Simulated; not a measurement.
# Mg (Im-3m, 1 atom in the cell): converging a phonon calculation, part 3 of 3

Aim: how dense must the meshes and how high the cutoff be for the phonons of Mg (Im-3m, 1 atom in the cell)?

DFT PBEsol, scalar-relativistic, plane waves, PAW.

So far. Step 12 (Another k mesh, k-mesh 24×24×24, q mesh 2×2×2): Against step 4 (now k-mesh 24×24×24), the lowest mode on the q mesh (acoustic modes at Γ apart) goes from -31.6 cm⁻¹ to -27.8 cm⁻¹ and the lowest frequency on the path goes from -31.5 cm⁻¹ to -27.8 cm⁻¹. The relaxed cell has a = 3.557 Å (conventional setting).

This is not the structure that Mg takes at ambient pressure and room temperature (hexagonal, No. 194); it is a model or a phase of other conditions.

## 16. Another cutoff, cutoff 290 eV, q mesh 2×2×2

The cutoff is set to 290 eV on a small fixed q mesh.

File input.yaml:

```yaml
crystal:
  lattice:
    - [-1.778350961, 1.778350961, 1.778350961]
    - [1.778350961, -1.778350961, 1.778350961]
    - [1.778350961, 1.778350961, -1.778350961]
  atoms:
    - { symbol: Mg, position: [0.0, 0.0, 0.0] }
kpoints:
  mp_grid: { grid: [16, 16, 16] }
hamiltonian:
  xc: pbesol
scf:
  occupations: { method: methfessel_paxton, width: 0.15 }
output:
  eigenvalues: true
phonons:
  method: dfpt
  qmesh: [2, 2, 2]
  temperatures: { t_max: 1000, t_step: 50 }
  qpath:
    path:
      - [[0.0, 0.0, 0.0], [0.5, -0.5, 0.5], [0.0, 0.0, 0.5], [0.0, 0.0, 0.0], [0.25, 0.25, 0.25], [0.5, -0.5, 0.5]]
      - [[0.25, 0.25, 0.25], [0.0, 0.0, 0.5]]
    npoints: 10
basis:
  ecutwfc: 290
```

On the command line:

```sh
dft run input.yaml --threads 4 --pin off --max-ram 7168MiB --backend cpu --events-out ev --progress --plain --runs-dir out
```

Numbers of over 12 decimals in the logs are rounded to 6 here.

The program printed:

```text
[...]
Crystal: 1 atoms, lattice volume = 22.496 Å³
Basis set: ecut = 290 eV, 249 PW (Γ), exchange–correlation on 36×36×36 points (8 copies of the dense FFT grid, shifted against one another)
Bands: 9, of which v1, the nominal top of the filled ones, is band 5 counted from 1 (4 counted from 0)
Symmetry: 48 space group operations
k-points: 145 of 4096
[...]
SCF iter   1: F=—  HF=-1911.990769 eV  |F-HF|=—  |Δ(HF+E_count)|=         —  Δρ=3.44e-3  dr2=6.93e-4  ethr=1.77e-3  ⟨swp⟩=5.0  Hψ=8575  notcnv=0
[...]
SCF iter   6: F=-1911.989554 eV  HF=-1911.989554 eV  |F-HF|=6.82e-13  |Δ(HF+E_count)|=  1.95e-10  S|Δr|=    0.00e0  Δρ=4.15e-8  dr2=1.71e-13  ethr=1.00e-12  ⟨swp⟩=5.0  Hψ=4387  notcnv=0
SCF 1 converged in 6 iterations: F = -1911.989554 eV  dr2 = 1.71e-13
[...]
SCF converged after 6 iterations
[...]
Free energy (F): -1911.989554 eV
[...]
Internal energy: -1911.989573 eV  (E = F + TS)
E sigma→0 (E₀):  -1911.989559 eV
Entropy (-TS):   0.000019 eV (0.019 meV/atom)
Fermi energy:    5.811317 eV
[...]
--- Band table (eV; the first three rows and the last of 145) ---
[...]
ASR residual: 2.239e-5 → 0.000e0 eV/Å²; symmetrization residual: 1.685e-12 eV/Å²
  ASR residual per site (eV/Å²): 2.24e-5
  Γ frequencies (cm⁻¹): 0.00 0.00 0.00
--- Phonons (arbitrary-q DFPT): 3 irreducible q on the 2×2×2 mesh ---
[...]
interpolated dispersion: 62 rows × 3 modes
[...]
```

Elapsed: 18 s, on 4 threads of AMD EPYC 7R43, shared host; peak memory 0.58 GiB; 55 s of CPU time.

The run finished; it serves as a test, and its numbers are not taken as the result.

## 17. Another cutoff, cutoff 360 eV, q mesh 2×2×2

The cutoff is set to 360 eV on a small fixed q mesh.

input.yaml, as its differences from that of step 16:

```diff
@@ -25,2 +25,2 @@
 basis:
-  ecutwfc: 290
+  ecutwfc: 360
```

The program printed:

```text
[...]
Crystal: 1 atoms, lattice volume = 22.496 Å³
Basis set: ecut = 360 eV, 369 PW (Γ), exchange–correlation on 40×40×40 points (8 copies of the dense FFT grid, shifted against one another)
Bands: 9, of which v1, the nominal top of the filled ones, is band 5 counted from 1 (4 counted from 0)
Symmetry: 48 space group operations
k-points: 145 of 4096
[...]
E sigma→0 (E₀):  -1912.021656 eV
Entropy (-TS):   0.000016 eV (0.016 meV/atom)
Fermi energy:    5.809448 eV
[...]
--- Band table (eV; the first three rows and the last of 145) ---
[...]
ASR residual: 8.623e-6 → 0.000e0 eV/Å²; symmetrization residual: 1.061e-12 eV/Å²
  ASR residual per site (eV/Å²): 8.62e-6
  Γ frequencies (cm⁻¹): 0.00 0.00 0.00
--- Phonons (arbitrary-q DFPT): 3 irreducible q on the 2×2×2 mesh ---
[...]
interpolated dispersion: 62 rows × 3 modes
[...]
[key lines of the parts left out:]
SCF converged after 7 iterations
Free energy (F): -1912.021652 eV
```

Elapsed: 21 s, on 4 threads; peak memory 0.63 GiB.

Frequencies (cm⁻¹) solved at each irreducible wavevector; negative means imaginary. Frequencies by wavevector, by row:

| q in reciprocal lattice units | star | mode 1 | mode 2 | mode 3 |
| --- | --- | --- | --- | --- |
| 0 0 0 | 1 | 0 | 0 | 0 |
| 0 0 -0.5 | 6 | -32 | 185.2 | 255.7 |
| -0.5 -0.5 -0.5 | 1 | 238.2 | 238.2 | 238.2 |

Against step 4 (now cutoff 360 eV), the highest frequency on the path or at a solved wavevector stays at 256 cm⁻¹, the lowest frequency on the path goes from -31.5 cm⁻¹ to -32.0 cm⁻¹ and the lowest mode on the q mesh (acoustic modes at Γ apart) goes from -31.6 cm⁻¹ to -32.0 cm⁻¹.

## 18. Another cutoff, cutoff 550 eV, q mesh 2×2×2

The cutoff is set to 550 eV on a small fixed q mesh.

input.yaml, as its differences from that of step 17:

```diff
@@ -25,2 +25,2 @@
 basis:
-  ecutwfc: 360
+  ecutwfc: 550
```

The program printed:

```text
[...]
Crystal: 1 atoms, lattice volume = 22.496 Å³
Basis set: ecut = 550 eV, 675 PW (Γ), exchange–correlation on 48×48×48 points (8 copies of the dense FFT grid, shifted against one another)
Bands: 9, of which v1, the nominal top of the filled ones, is band 5 counted from 1 (4 counted from 0)
Symmetry: 48 space group operations
k-points: 145 of 4096
[...]
E sigma→0 (E₀):  -1912.022451 eV
Entropy (-TS):   0.000016 eV (0.016 meV/atom)
Fermi energy:    5.809137 eV
[...]
--- Band table (eV; the first three rows and the last of 145) ---
[...]
ASR residual: 1.739e-6 → 0.000e0 eV/Å²; symmetrization residual: 1.478e-12 eV/Å²
  ASR residual per site (eV/Å²): 1.74e-6
  Γ frequencies (cm⁻¹): 0.00 0.00 0.00
--- Phonons (arbitrary-q DFPT): 3 irreducible q on the 2×2×2 mesh ---
[...]
interpolated dispersion: 62 rows × 3 modes
[...]
[key lines of the parts left out:]
SCF converged after 7 iterations
Free energy (F): -1912.022447 eV
```

It took 33 s on 4 threads; peak memory 0.86 GiB; 1.8 min of CPU time.

## 19. Results

| Item | Value |
| --- | --- |
| lowest mode on the q mesh (acoustic modes at Γ apart), k-mesh 6×6×6 | -29.6 cm⁻¹ |
| lowest mode on the q mesh (acoustic modes at Γ apart), k-mesh 8×8×8 | -27.6 cm⁻¹ |
| lowest mode on the q mesh (acoustic modes at Γ apart), k-mesh 12×12×12 | -28.2 cm⁻¹ |
| lowest mode on the q mesh (acoustic modes at Γ apart), k-mesh 16×16×16 | -31.6 cm⁻¹ |
| lowest mode on the q mesh (acoustic modes at Γ apart), k-mesh 24×24×24 | -27.8 cm⁻¹ |
| lowest mode on the q mesh (acoustic modes at Γ apart), cutoff 170 eV | 192 cm⁻¹ |
| lowest mode on the q mesh (acoustic modes at Γ apart), cutoff 230 eV | -17.7 cm⁻¹ |
| lowest mode on the q mesh (acoustic modes at Γ apart), cutoff 290 eV | -30.3 cm⁻¹ |
| lowest mode on the q mesh (acoustic modes at Γ apart), cutoff 360 eV | -32.0 cm⁻¹ |
| lowest mode on the q mesh (acoustic modes at Γ apart), cutoff 550 eV | -31.5 cm⁻¹ |

**Reading.** The base run has imaginary modes (down to 32i cm⁻¹), and the series also tests whether they stay. Over the whole q mesh series, coarse runs included, the lowest frequency on the path runs from -33.8 to -26.9 cm⁻¹; the two finest runs still differ by up to 4.7 cm⁻¹, so convergence is not shown. The k mesh changes along this series too, so part of the change is its. Over the whole k mesh series, coarse runs included, the lowest mode on the q mesh (acoustic modes at Γ apart) runs from -31.6 to -27.6 cm⁻¹; the two finest runs still differ by up to 4.0 cm⁻¹ in a solved mode, so convergence is not shown. Over the whole cutoff series, coarse runs included, the lowest mode on the q mesh (acoustic modes at Γ apart) runs from -32.0 to 191.5 cm⁻¹; from 290 eV on all solved modes stay within 1.2 cm⁻¹ of the finest run (550 eV), against a tolerance of 2.6. All runs share the cell relaxed at the base settings, which is not exactly at rest under another k mesh or cutoff. With no gap, or one that is small against the smearing, the frequencies hang on the k mesh and the smearing, most of all near Kohn anomalies. A phonon run warned that its eigensolver left some bands unconverged in a pass. These are harmonic frequencies at zero temperature: anharmonic shifts, linewidths and thermal expansion are left out.

[Logs are printed without paths, hosts, clocks, repeated set-up lines and the standing remarks that a program may print on its own settings, such as how far it seeks lower states.]

[Hosts, paths, dates, database ids (printed as entryN), source tags and the programs' standing remarks are cut or masked in the printed files.]
